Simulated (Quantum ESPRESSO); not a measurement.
# BN (P6_3/mmc): potentials for phonons, part 3 of 3

Wanted: the same phonon run on BN (P6_3/mmc) at several levels.

Quantum ESPRESSO 7.5; DFT LDA, scalar-relativistic, plane waves, PseudoDojo norm-conserving pseudopotentials.

So far, highest mode moved by the LO-TO term (cm⁻¹): step 7 (the LO-TO splitting (1 0 0)) 1618.

The database entry behind the starting cell differs from later determinations by our own check (about 0.3 % short, minor phase), so it need not match the best structure at ambient conditions.

### Step 8. Modes along a direction of q (0 0 1)

Input file dynmat.in:

```
&input
   fildyn = 'g.dyn'
   asr = 'crystal'
   fileig = 'dynmat.eig'
   q(1) = 0.0
   q(2) = 0.0
   q(3) = 1.0
/
```

On the command line:

```
$ dynmat.x -in dynmat.in > dynmat.out
```

Log:

```text
[banners, grids, parts of the stress and lines that vanish by symmetry left out]
[banner, memory and clock lines left out]
Program DYNMAT v.7.5

     Reading Dynamical Matrix from file g.dyn
     ...Force constants read
     ...epsilon and Z* read
     Acoustic Sum Rule: || Z*(ASR) - Z*(orig)|| =    2.438189E-04
     Acoustic Sum Rule: ||dyn(ASR) - dyn(orig)||=    1.439561E-05

     Polarizability (A^3 units)
     multiply by 0.485423 for Clausius-Mossotti correction
        10.643960   -0.000000   -0.000000
         0.000000   10.643960    0.000000
         0.000000    0.000000    5.112982

     IR activities are in (D/A)^2/amu units

# mode   [cm-1]    [THz]      IR
    1     -0.00   -0.0000    0.0000
    2      0.00    0.0000    0.0000
[...]
11   1386.03   41.5521   55.0253
   12   1386.03   41.5521   55.0253

[end of the log left out, with the tail of the file of modes that dynmat.x writes under the same name]
```

Run time: 0.51 s. Hardware: 1 thread of Arm Neoverse V2, shared host.

Read from the output:

```yaml
highest_mode_moved_by_the_lo_to_term: 825.3 cm⁻¹
```

Zone-centre frequencies as printed; negative means imaginary. Modes:

```tsv
mode	frequency (cm⁻¹)
1	0
2	0
3	0
4	50.49
5	50.49
6	114.3
7	817.3
8	825.3
9	1386
10	1386
11	1386
12	1386
```

The field moves one mode, from 756 to 825 cm⁻¹; the others stay.

### Step 9. Modes along a direction of q (1 1 1)

Input file dynmat.in:

```
&input
   fildyn = 'g.dyn'
   asr = 'crystal'
   fileig = 'dynmat.eig'
   q(1) = 1.0
   q(2) = 1.0
   q(3) = 1.0
/
```

On the command line:

```
$ dynmat.x -in dynmat.in > dynmat.out
```

Log:

```text
[banners, grids, parts of the stress and lines that vanish by symmetry left out]
[banner, memory and clock lines left out]
Program DYNMAT v.7.5

     Reading Dynamical Matrix from file g.dyn
     ...Force constants read
     ...epsilon and Z* read
     Acoustic Sum Rule: || Z*(ASR) - Z*(orig)|| =    2.438189E-04
     Acoustic Sum Rule: ||dyn(ASR) - dyn(orig)||=    1.439561E-05

     Polarizability (A^3 units)
     multiply by 0.485423 for Clausius-Mossotti correction
        10.643960   -0.000000   -0.000000
         0.000000   10.643960    0.000000
         0.000000    0.000000    5.112982

     IR activities are in (D/A)^2/amu units

# mode   [cm-1]    [THz]      IR
    1     -0.00   -0.0000    0.0000
    2     -0.00   -0.0000    0.0000
[...]
11   1386.03   41.5521   55.0253
   12   1570.49   47.0823   54.8352

[end of the log left out, with the tail of the file of modes that dynmat.x writes under the same name]
```

The job ended after 0.52 s (1 thread).

This step gave:

```
highest mode moved by the LO-TO term : 1570 cm⁻¹
```

Zone-centre frequencies as printed; negative means imaginary. Modes:

```tsv
mode	frequency (cm⁻¹)
1	0
2	0
3	0
4	50.49
5	50.49
6	114.3
7	767.8
8	817.3
9	1386
10	1386
11	1386
12	1570
```

The field moves 2 modes; the highest of them now lies at 1570 cm⁻¹, where the highest that moved away lay at 1386.

### Step 10. Relaxation, LDA, GBRV ultrasoft

Each level has its own equilibrium cell, and frequencies belong to that cell.

The potential files change with the level, under the same file names as before.

This step: DFT LDA, scalar-relativistic, plane waves, GBRV ultrasoft pseudopotentials (Quantum ESPRESSO 7.5).

Input file relax.in:

```
&control
   calculation = 'vc-relax'
   prefix = 'x'
   outdir = './tmp'
   pseudo_dir = './pseudo'
   tprnfor = .true.
   tstress = .true.
   forc_conv_thr = 2.0d-05
   etot_conv_thr = 1.0d-07
   nstep = 40
/
&system
   ibrav = 4
   celldm(1) = 4.70366401
   celldm(3) = 2.60383618
   nat = 4
   ntyp = 2
   ecutwfc = 54
   ecutrho = 324.0
   occupations = 'fixed'
   nbnd = 10
/
&electrons
   conv_thr = 1.0d-11
   mixing_beta = 0.7
   electron_maxstep = 100
/
&ions
/
&cell
   press_conv_thr = 0.2
/
ATOMIC_SPECIES
 B      10.8100  B.upf
 N      14.0070  N.upf
ATOMIC_POSITIONS crystal
 B      0.333333333   0.666666667   0.250000000
 B      0.666666667   0.333333333   0.750000000
 N      0.333333333   0.666666667   0.750000000
 N      0.666666667   0.333333333   0.250000000
K_POINTS automatic
 9 9 4 0 0 0
```

On the command line:

```
$ OMP_NUM_THREADS=1 mpirun -n 4 pw.x -nk 4 -in relax.in > relax.out
```

Log:

```text
[banners, grids, parts of the stress and lines that vanish by symmetry left out]
[banner, memory and clock lines left out]
Program PWSCF v.7.5

[...]
kinetic-energy cutoff     =      54.0000  Ry
     charge density cutoff     =     324.0000  Ry
     scf convergence threshold =      1.0E-11
[...]
energy convergence thresh.=      1.0E-07
     force convergence thresh. =      2.0E-05
     press convergence thresh. =      2.0E-01
     Exchange-correlation= SLA  PZ   NOGX NOGC
                           (   1   1   0   0   0   0   0)
[...]
24 Sym. Ops., with inversion, found (12 have fractional translation)
[...]
number of k points=    36
[...]
End of self-consistent calculation
[...]
highest occupied, lowest unoccupied level (ev):     4.8168    9.0350
!    total energy              =     -53.46911533 Ry
[...]
convergence has been achieved in  12 iterations
[...]
atom    1 type  1   force =    -0.00000000   -0.00000000   -0.00000000
     atom    2 type  1   force =     0.00000000    0.00000000    0.00000000
     atom    3 type  2   force =    -0.00000000   -0.00000000    0.00000000
     atom    4 type  2   force =     0.00000000    0.00000000   -0.00000000
     Total force =     0.000000     Total SCF correction =     0.000000
[...]
total   stress  (Ry/bohr**3)                   (kbar)     P=        6.63
[...]
number of bfgs steps    =   0
[...]
CELL_PARAMETERS (alat=  4.70366401)
[...]
ATOMIC_POSITIONS (crystal)
B                0.3333333330        0.6666666670        0.2500000000
B                0.6666666670        0.3333333330        0.7500000000
N                0.3333333330        0.6666666670        0.7500000000
N                0.6666666670        0.3333333330        0.2500000000
[...]
New effective cutoffs (rho, wfc):  323.41   54.00
[...]
End of self-consistent calculation
[...]
highest occupied, lowest unoccupied level (ev):     4.7868    8.9958
!    total energy              =     -53.46911889 Ry
[...]
convergence has been achieved in   9 iterations
[...]
atom    1 type  1   force =     0.00000000    0.00000000    0.00000000
     atom    2 type  1   force =    -0.00000000   -0.00000000   -0.00000000
     atom    3 type  2   force =    -0.00000000    0.00000000    0.00000000
     atom    4 type  2   force =     0.00000000   -0.00000000   -0.00000000
     Total force =     0.000000     Total SCF correction =     0.000000
[...]
total   stress  (Ry/bohr**3)                   (kbar)     P=       -0.20
[...]
number of bfgs steps    =  14
[...]
highest occupied, lowest unoccupied level (ev):     4.8603    9.0686
!    total energy              =     -53.46914072 Ry
[...]
convergence has been achieved in   5 iterations
[...]
Total force =     0.000000     Total SCF correction =     0.000000
[...]
total   stress  (Ry/bohr**3)                   (kbar)     P=       -0.19
[...]
number of bfgs steps    =  15
[...]
resetting bfgs history
[...]
New effective cutoffs (rho, wfc):  326.01   54.54
[...]
End of self-consistent calculation
[...]
highest occupied, lowest unoccupied level (ev):     4.8600    9.0684
!    total energy              =     -53.46914069 Ry
[...]
convergence has been achieved in   6 iterations
[...]
atom    1 type  1   force =    -0.00000000   -0.00000000   -0.00000000
     atom    2 type  1   force =    -0.00000000    0.00000000   -0.00000000
     atom    3 type  2   force =     0.00000000    0.00000000   -0.00000000
     atom    4 type  2   force =    -0.00000000   -0.00000000   -0.00000000
     Total force =     0.000000     Total SCF correction =     0.000000
[...]
total   stress  (Ry/bohr**3)                   (kbar)     P=        0.00
[...]
number of bfgs steps    =  15
[...]
resetting bfgs history
     Message from routine bfgs:
[...]
CELL_PARAMETERS (alat=  4.70366401)
[...]
ATOMIC_POSITIONS (crystal)
[...]
New effective cutoffs (rho, wfc):  326.01   54.54
[...]
End of self-consistent calculation
[...]
highest occupied, lowest unoccupied level (ev):     4.8600    9.0684
!    total energy              =     -53.46914069 Ry
[...]
convergence has been achieved in   2 iterations
[...]
atom    1 type  1   force =     0.00000000    0.00000000   -0.00000000
     atom    2 type  1   force =    -0.00000000   -0.00000000    0.00000000
     atom    3 type  2   force =    -0.00000000   -0.00000000   -0.00000000
     atom    4 type  2   force =    -0.00000000   -0.00000000    0.00000000
     Total force =     0.000000     Total SCF correction =     0.000000
[...]
total   stress  (Ry/bohr**3)                   (kbar)     P=        0.00
[...]
Message from routine bfgs:
[...]
bfgs failed after  22 scf cycles and  15 bfgs steps, convergence not achieved
[...]
End of BFGS Geometry Optimization
     Final enthalpy           =     -53.4691406862 Ry
     File ./tmp/x.bfgs deleted, as requested
[...]
CELL_PARAMETERS (alat=  4.70366401)
[...]
ATOMIC_POSITIONS (crystal)
[...]
N                0.3333333330        0.6666666670        0.7500000000
N                0.6666666670        0.3333333330        0.2500000000
[...]
XML data file, charge density, pseudopotentials, collected wavefunctions
```

Wall time 32 s (4 MPI ranks).

The run stopped without converging: the BFGS search stopped short of its thresholds.

Forces and stress had fallen to the noise beside the minimum, so the last cell was taken on.

Over 22 steps the volume went from 8.694 to 8.662 Å³ an atom and the energy fell by 0.0863 meV an atom.

### Step 11. Self-consistent run for the response, LDA, GBRV ultrasoft

Input file scf.in:

```
&control
   calculation = 'scf'
   prefix = 'x'
   outdir = './tmp'
   pseudo_dir = './pseudo'
   tprnfor = .true.
   tstress = .true.
/
&system
   ibrav = 4
   celldm(1) = 4.70816302
   celldm(3) = 2.58689756
   nat = 4
   ntyp = 2
   ecutwfc = 45.0
   ecutrho = 270.0
   occupations = 'fixed'
   nbnd = 10
/
&electrons
   conv_thr = 1.0d-12
   mixing_beta = 0.7
   electron_maxstep = 100
/
ATOMIC_SPECIES
 B      10.8100  B.upf
 N      14.0070  N.upf
ATOMIC_POSITIONS crystal
 B      0.333333333   0.666666667   0.250000000
 B      0.666666667   0.333333333   0.750000000
 N      0.333333333   0.666666667   0.750000000
 N      0.666666667   0.333333333   0.250000000
K_POINTS automatic
 9 9 4 0 0 0
```

On the command line:

```
$ OMP_NUM_THREADS=1 mpirun -n 4 pw.x -nk 4 -in scf.in > scf.out
```

Log:

```text
[banners, grids, parts of the stress and lines that vanish by symmetry left out]
[banner, memory and clock lines left out]
Program PWSCF v.7.5

[...]
kinetic-energy cutoff     =      45.0000  Ry
     charge density cutoff     =     270.0000  Ry
     scf convergence threshold =      1.0E-12
[...]
Exchange-correlation= SLA  PZ   NOGX NOGC
                           (   1   1   0   0   0   0   0)
[...]
24 Sym. Ops., with inversion, found (12 have fractional translation)
[...]
number of k points=    36
[...]
End of self-consistent calculation
[...]
highest occupied, lowest unoccupied level (ev):     4.8609    9.0691
!    total energy              =     -53.46822621 Ry
[...]
convergence has been achieved in  12 iterations
[...]
atom    1 type  1   force =     0.00000000    0.00000000    0.00000000
     atom    2 type  1   force =    -0.00000000   -0.00000000    0.00000000
     atom    3 type  2   force =     0.00000000    0.00000000   -0.00000000
     atom    4 type  2   force =     0.00000000    0.00000000    0.00000000
     Total force =     0.000000     Total SCF correction =     0.000000
[...]
total   stress  (Ry/bohr**3)                   (kbar)     P=        2.18
[...]
XML data file, charge density, pseudopotentials, collected wavefunctions
```

Elapsed: 3 s, on 4 MPI ranks; 12 s of CPU time.

Numbers from this step:

| Item | Value |
| --- | --- |
| volume per atom | 8.662 Å³ |
| pressure | 0.2177 GPa |
| gap on the k-mesh | 4.208 eV |

### Step 12. Linear response at Γ, LDA, GBRV ultrasoft

It starts from a fresh copy of the ground state of step 11.

Input file ph.in:

```
phonons
&inputph
   prefix = 'x'
   outdir = './tmp'
   fildyn = 'g.dyn'
   tr2_ph = 1.0d-18
   epsil = .true.
/
0.000000000000 0.000000000000 0.000000000000
```

On the command line:

```
$ OMP_NUM_THREADS=1 mpirun -n 4 ph.x -nk 4 -in ph.in > ph.out
```

Log:

```text
[banners, grids, parts of the stress and lines that vanish by symmetry left out]
[banner, memory and clock lines left out]
Program PHONON v.7.5

[...]
Exchange-correlation= PZ
                           (   1   1   0   0   0   0   0)
[...]
kinetic-energy cut-off    =      45.0000  Ry
     charge density cut-off    =     270.0000  Ry
     convergence threshold     =      1.0E-18
[...]
Exchange-correlation= PZ
                           (   1   1   0   0   0   0   0)
[...]
q = (   0.0000000   0.0000000   0.0000000 )
     25 Sym.Ops. (with q -> -q+G )
     G cutoff =  151.6027  (  17631 G-vectors)     FFT grid: ( 25, 25, 64)
     G cutoff =  101.0685  (   9443 G-vectors)  smooth grid: ( 24, 24, 54)
     number of k points=    36
[...]
Mode symmetry, D_6h(6/mmm) point group:
[...]
Dielectric constant
[...]
End of electric fields calculation
          Dielectric constant in cartesian axis
[...]
freq (    2) =      -0.365857 [THz] =     -12.203672 [cm-1]
     freq (    3) =      -0.365857 [THz] =     -12.203672 [cm-1]
     freq (    4) =       1.520556 [THz] =      50.720273 [cm-1]
     freq (    5) =       1.520556 [THz] =      50.720273 [cm-1]
     freq (    6) =       3.551981 [THz] =     118.481332 [cm-1]
     freq (    7) =      22.405606 [THz] =     747.370573 [cm-1]
     freq (    8) =      24.266936 [THz] =     809.457853 [cm-1]
     freq (    9) =      41.562782 [THz] =    1386.385180 [cm-1]
     freq (   10) =      41.562782 [THz] =    1386.385180 [cm-1]
     freq (   11) =      41.562793 [THz] =    1386.385534 [cm-1]
     freq (   12) =      41.562793 [THz] =    1386.385534 [cm-1]
[...]
Mode symmetry, D_6h(6/mmm) point group:
     freq (   1-   1) =        -13.8  [cm-1]   --> A_2u            I
     freq (   2-   3) =        -12.2  [cm-1]   --> E_1u            I
     freq (   4-   5) =         50.7  [cm-1]   --> E_2g            R
     freq (   6-   6) =        118.5  [cm-1]   --> B_1g
     freq (   7-   7) =        747.4  [cm-1]   --> A_2u            I
     freq (   8-   8) =        809.5  [cm-1]   --> B_1g
     freq (   9-  10) =       1386.4  [cm-1]   --> E_2g            R
     freq (  11-  12) =       1386.4  [cm-1]   --> E_1u            I
```

Wall time 47 s (4 MPI ranks); 3.1 min of CPU time.

Numbers from this step:

* miss of the charge sum rule: 0.005760 e
* largest acoustic frequency at the zone centre before the sum rule: -13.82 cm⁻¹
* lowest optical zone-centre mode: 50.72 cm⁻¹
* mean high-frequency dielectric constant: 4.247
* largest Born charge in size (third of the trace): 2.083 e

Born charge (rows field, columns displacement), before the sum rule (e), principal values of the symmetric part by kind of site:

```tsv
atom	atoms with these values	low	middle	high	mean
B1	2	0.83	2.71	2.71	2.08
N3	2	-2.71	-2.71	-0.83	-2.08
```

In full for N3:

```
-2.71  0.00  0.00
 0.00 -2.71  0.00
 0.00  0.00 -0.83
```

The acoustic modes at Γ come out as far as 13.8 cm⁻¹ from zero, where they should vanish, a sizeable error of basis and grid; the Born charges miss their sum rule by 0.0058 e, which is good.

### Step 13. Zone-centre analysis, LDA, GBRV ultrasoft

Input file dynmat.in:

```
&input
   fildyn = 'g.dyn'
   asr = 'crystal'
   fileig = 'dynmat.eig'
   lperm = .true.
/
```

On the command line:

```
$ dynmat.x -in dynmat.in > dynmat.out
```

Log:

```text
[banners, grids, parts of the stress and lines that vanish by symmetry left out]
[banner, memory and clock lines left out]
Program DYNMAT v.7.5

     Reading Dynamical Matrix from file g.dyn
     ...Force constants read
     ...epsilon and Z* read
     Acoustic Sum Rule: || Z*(ASR) - Z*(orig)|| =    4.639735E-03
     Acoustic Sum Rule: ||dyn(ASR) - dyn(orig)||=    2.757888E-04
     A direction for q was not specified:TO-LO splitting will be absent

     Polarizability (A^3 units)
     multiply by 0.480211 for Clausius-Mossotti correction
        10.813355   -0.000000    0.000000
        -0.000000   10.813355    0.000000
[...]
IR activities are in (D/A)^2/amu units

# mode   [cm-1]    [THz]      IR
    1     -0.00   -0.0000    0.0000
    2     -0.00   -0.0000    0.0000
[...]
11   1386.39   41.5628    0.0000
   12   1386.39   41.5628    0.0000

Electronic dielectric permittivity tensor (relative, adimensional)
[...]
... with zone-center polar mode contributions
[...]
0.000000    6.698377   -0.000000
         0.000000   -0.000000    3.471121

[end of the log left out, with the tail of the file of modes that dynmat.x writes under the same name]
```

Elapsed: 0.52 s, on 1 thread.

Numbers from this step:

| Item | Value |
| --- | --- |
| mean static dielectric constant | 5.623 |

Unit eigenvectors of the mass-weighted matrix after the sum rule; no LO-TO term. The modes at Γ (shares of kinetic energy by element, %):

```tsv
mode	frequency (cm⁻¹)	B %	N %
1	0.0	44	56
2	0.0	44	56
3	0.0	44	56
4	50.7	44	56
5	50.7	44	56
6	118.5	44	56
7	747.4	56	44
8	809.5	56	44
9	1386.4	56	44
10	1386.4	56	44
11	1386.4	56	44
12	1386.4	56	44
```

With LDA and GBRV ultrasoft the highest optical mode lies at 1386 cm⁻¹, +0.0 % from the first level, in a cell 0.4 % smaller.

### Step 14. Modes along a direction of q (0 0 1)

Input file dynmat.in:

```
&input
   fildyn = 'g.dyn'
   asr = 'crystal'
   fileig = 'dynmat.eig'
   q(1) = 0.0
   q(2) = 0.0
   q(3) = 1.0
/
```

On the command line:

```
$ dynmat.x -in dynmat.in > dynmat.out
```

Log:

```text
[banners, grids, parts of the stress and lines that vanish by symmetry left out]
[banner, memory and clock lines left out]
Program DYNMAT v.7.5

     Reading Dynamical Matrix from file g.dyn
     ...Force constants read
     ...epsilon and Z* read
     Acoustic Sum Rule: || Z*(ASR) - Z*(orig)|| =    4.639735E-03
     Acoustic Sum Rule: ||dyn(ASR) - dyn(orig)||=    2.757888E-04

     Polarizability (A^3 units)
     multiply by 0.480211 for Clausius-Mossotti correction
        10.813355   -0.000000    0.000000
        -0.000000   10.813355    0.000000
        -0.000000    0.000000    5.232674

     IR activities are in (D/A)^2/amu units

# mode   [cm-1]    [THz]      IR
    1     -0.00   -0.0000    0.0000
    2      0.00    0.0000    0.0000
[...]
11   1386.39   41.5628    0.0000
   12   1386.39   41.5628    0.0000

[end of the log left out, with the tail of the file of modes that dynmat.x writes under the same name]
```

Elapsed: 0.52 s, on 1 thread.

Numbers from this step:

| Property | Result |
| --- | --- |
| highest mode moved by the LO-TO term | 818.0 cm⁻¹ |

Zone-centre frequencies as printed; negative means imaginary. Modes:

```tsv
mode	frequency (cm⁻¹)
1	0
2	0
3	0
4	50.72
5	50.72
6	118.5
7	809.5
8	818
9	1386
10	1386
11	1386
12	1386
```

The field moves one mode, from 747 to 818 cm⁻¹; the others stay.

### Step 15. The ladder

Crystal sum rule. Levels:

```tsv
functional	potentials	ecutwfc (Ry)	k mesh	volume (Å³/atom)	pressure (GPa)	gap (eV)	optical mode 1 (cm⁻¹)	optical mode 2 (cm⁻¹)	optical mode 3 (cm⁻¹)	optical mode 4 (cm⁻¹)	optical mode 5 (cm⁻¹)	optical mode 6 (cm⁻¹)	optical mode 7 (cm⁻¹)	optical mode 8 (cm⁻¹)	optical mode 9 (cm⁻¹)	mean ε∞	CPU time (s)
LDA	PseudoDojo norm-conserving	84	9x9x4	8.694	-0.01	4.251	50.49	50.49	114.3	756.2	817.3	1386	1386	1386	1386	4.18	465.5
LDA	GBRV ultrasoft	45	9x9x4	8.662	0.22	4.208	50.72	50.72	118.5	747.4	809.5	1386	1386	1386	1386	4.247	199.2
```

### Step 16. What came out

| Quantity | Value |
| --- | --- |
| space group after relaxation | P6_3/mmc |
| volume per atom | 8.69 Å³ |
| gap on the k-mesh | 4.25 eV |
| highest optical zone-centre mode (no LO-TO term) | 1386 cm⁻¹ |
| lowest optical zone-centre mode | 50.5 cm⁻¹ |
| highest mode moved by the LO-TO term | 1618 cm⁻¹ |
| mean high-frequency dielectric constant | 4.18 |
| largest Born charge in size (third of the trace) | 2.07 e |
| mean static dielectric constant | 5.53 |
| imaginary optical modes at the zone centre, first level (no q mesh in this session) | none |
| highest listed optical mode, LDA with PseudoDojo NC | 1386 cm⁻¹ |
| highest listed optical mode, LDA with GBRV ultrasoft | 1386 cm⁻¹ |

What this shows: Counted from their means, the levels span 0.4 % in volume and 0.0 % in the highest listed mode, with one functional throughout. Left out of this account: PBE with PseudoDojo NC, since it is gradient-corrected and no frozen-mode check or second program bears its response out. What is said of the levels holds for those shown. At the LDA level the optical modes of BN (P6_3/mmc) at the zone centre (no LO-TO term) run from 50 to 1386 cm⁻¹. Along the directions run, the highest mode that the macroscopic field moves lies at 1618 cm⁻¹. Lattice motion raises the mean dielectric constant from 4.180 to 5.533. Of the 9 optical modes, 4 are Raman active alone, 2 are silent and 3 are infrared active alone; inversion symmetry keeps the two sets apart. These are harmonic frequencies at zero temperature: anharmonic shifts and linewidths and thermal expansion are left out. The LDA runs differ in the fit of the correlation energy, Perdew-Zunger in some and Perdew-Wang in others.

[Host names and launcher messages were left out of these logs when they were recorded.]

[Logs are printed without paths, hosts, clocks, repeated set-up lines and the standing remarks that a program may print on its own settings, such as how far it seeks lower states.]

[Hosts, paths, dates, database ids (printed as entryN), source tags and the programs' standing remarks are cut or masked in the printed files.]
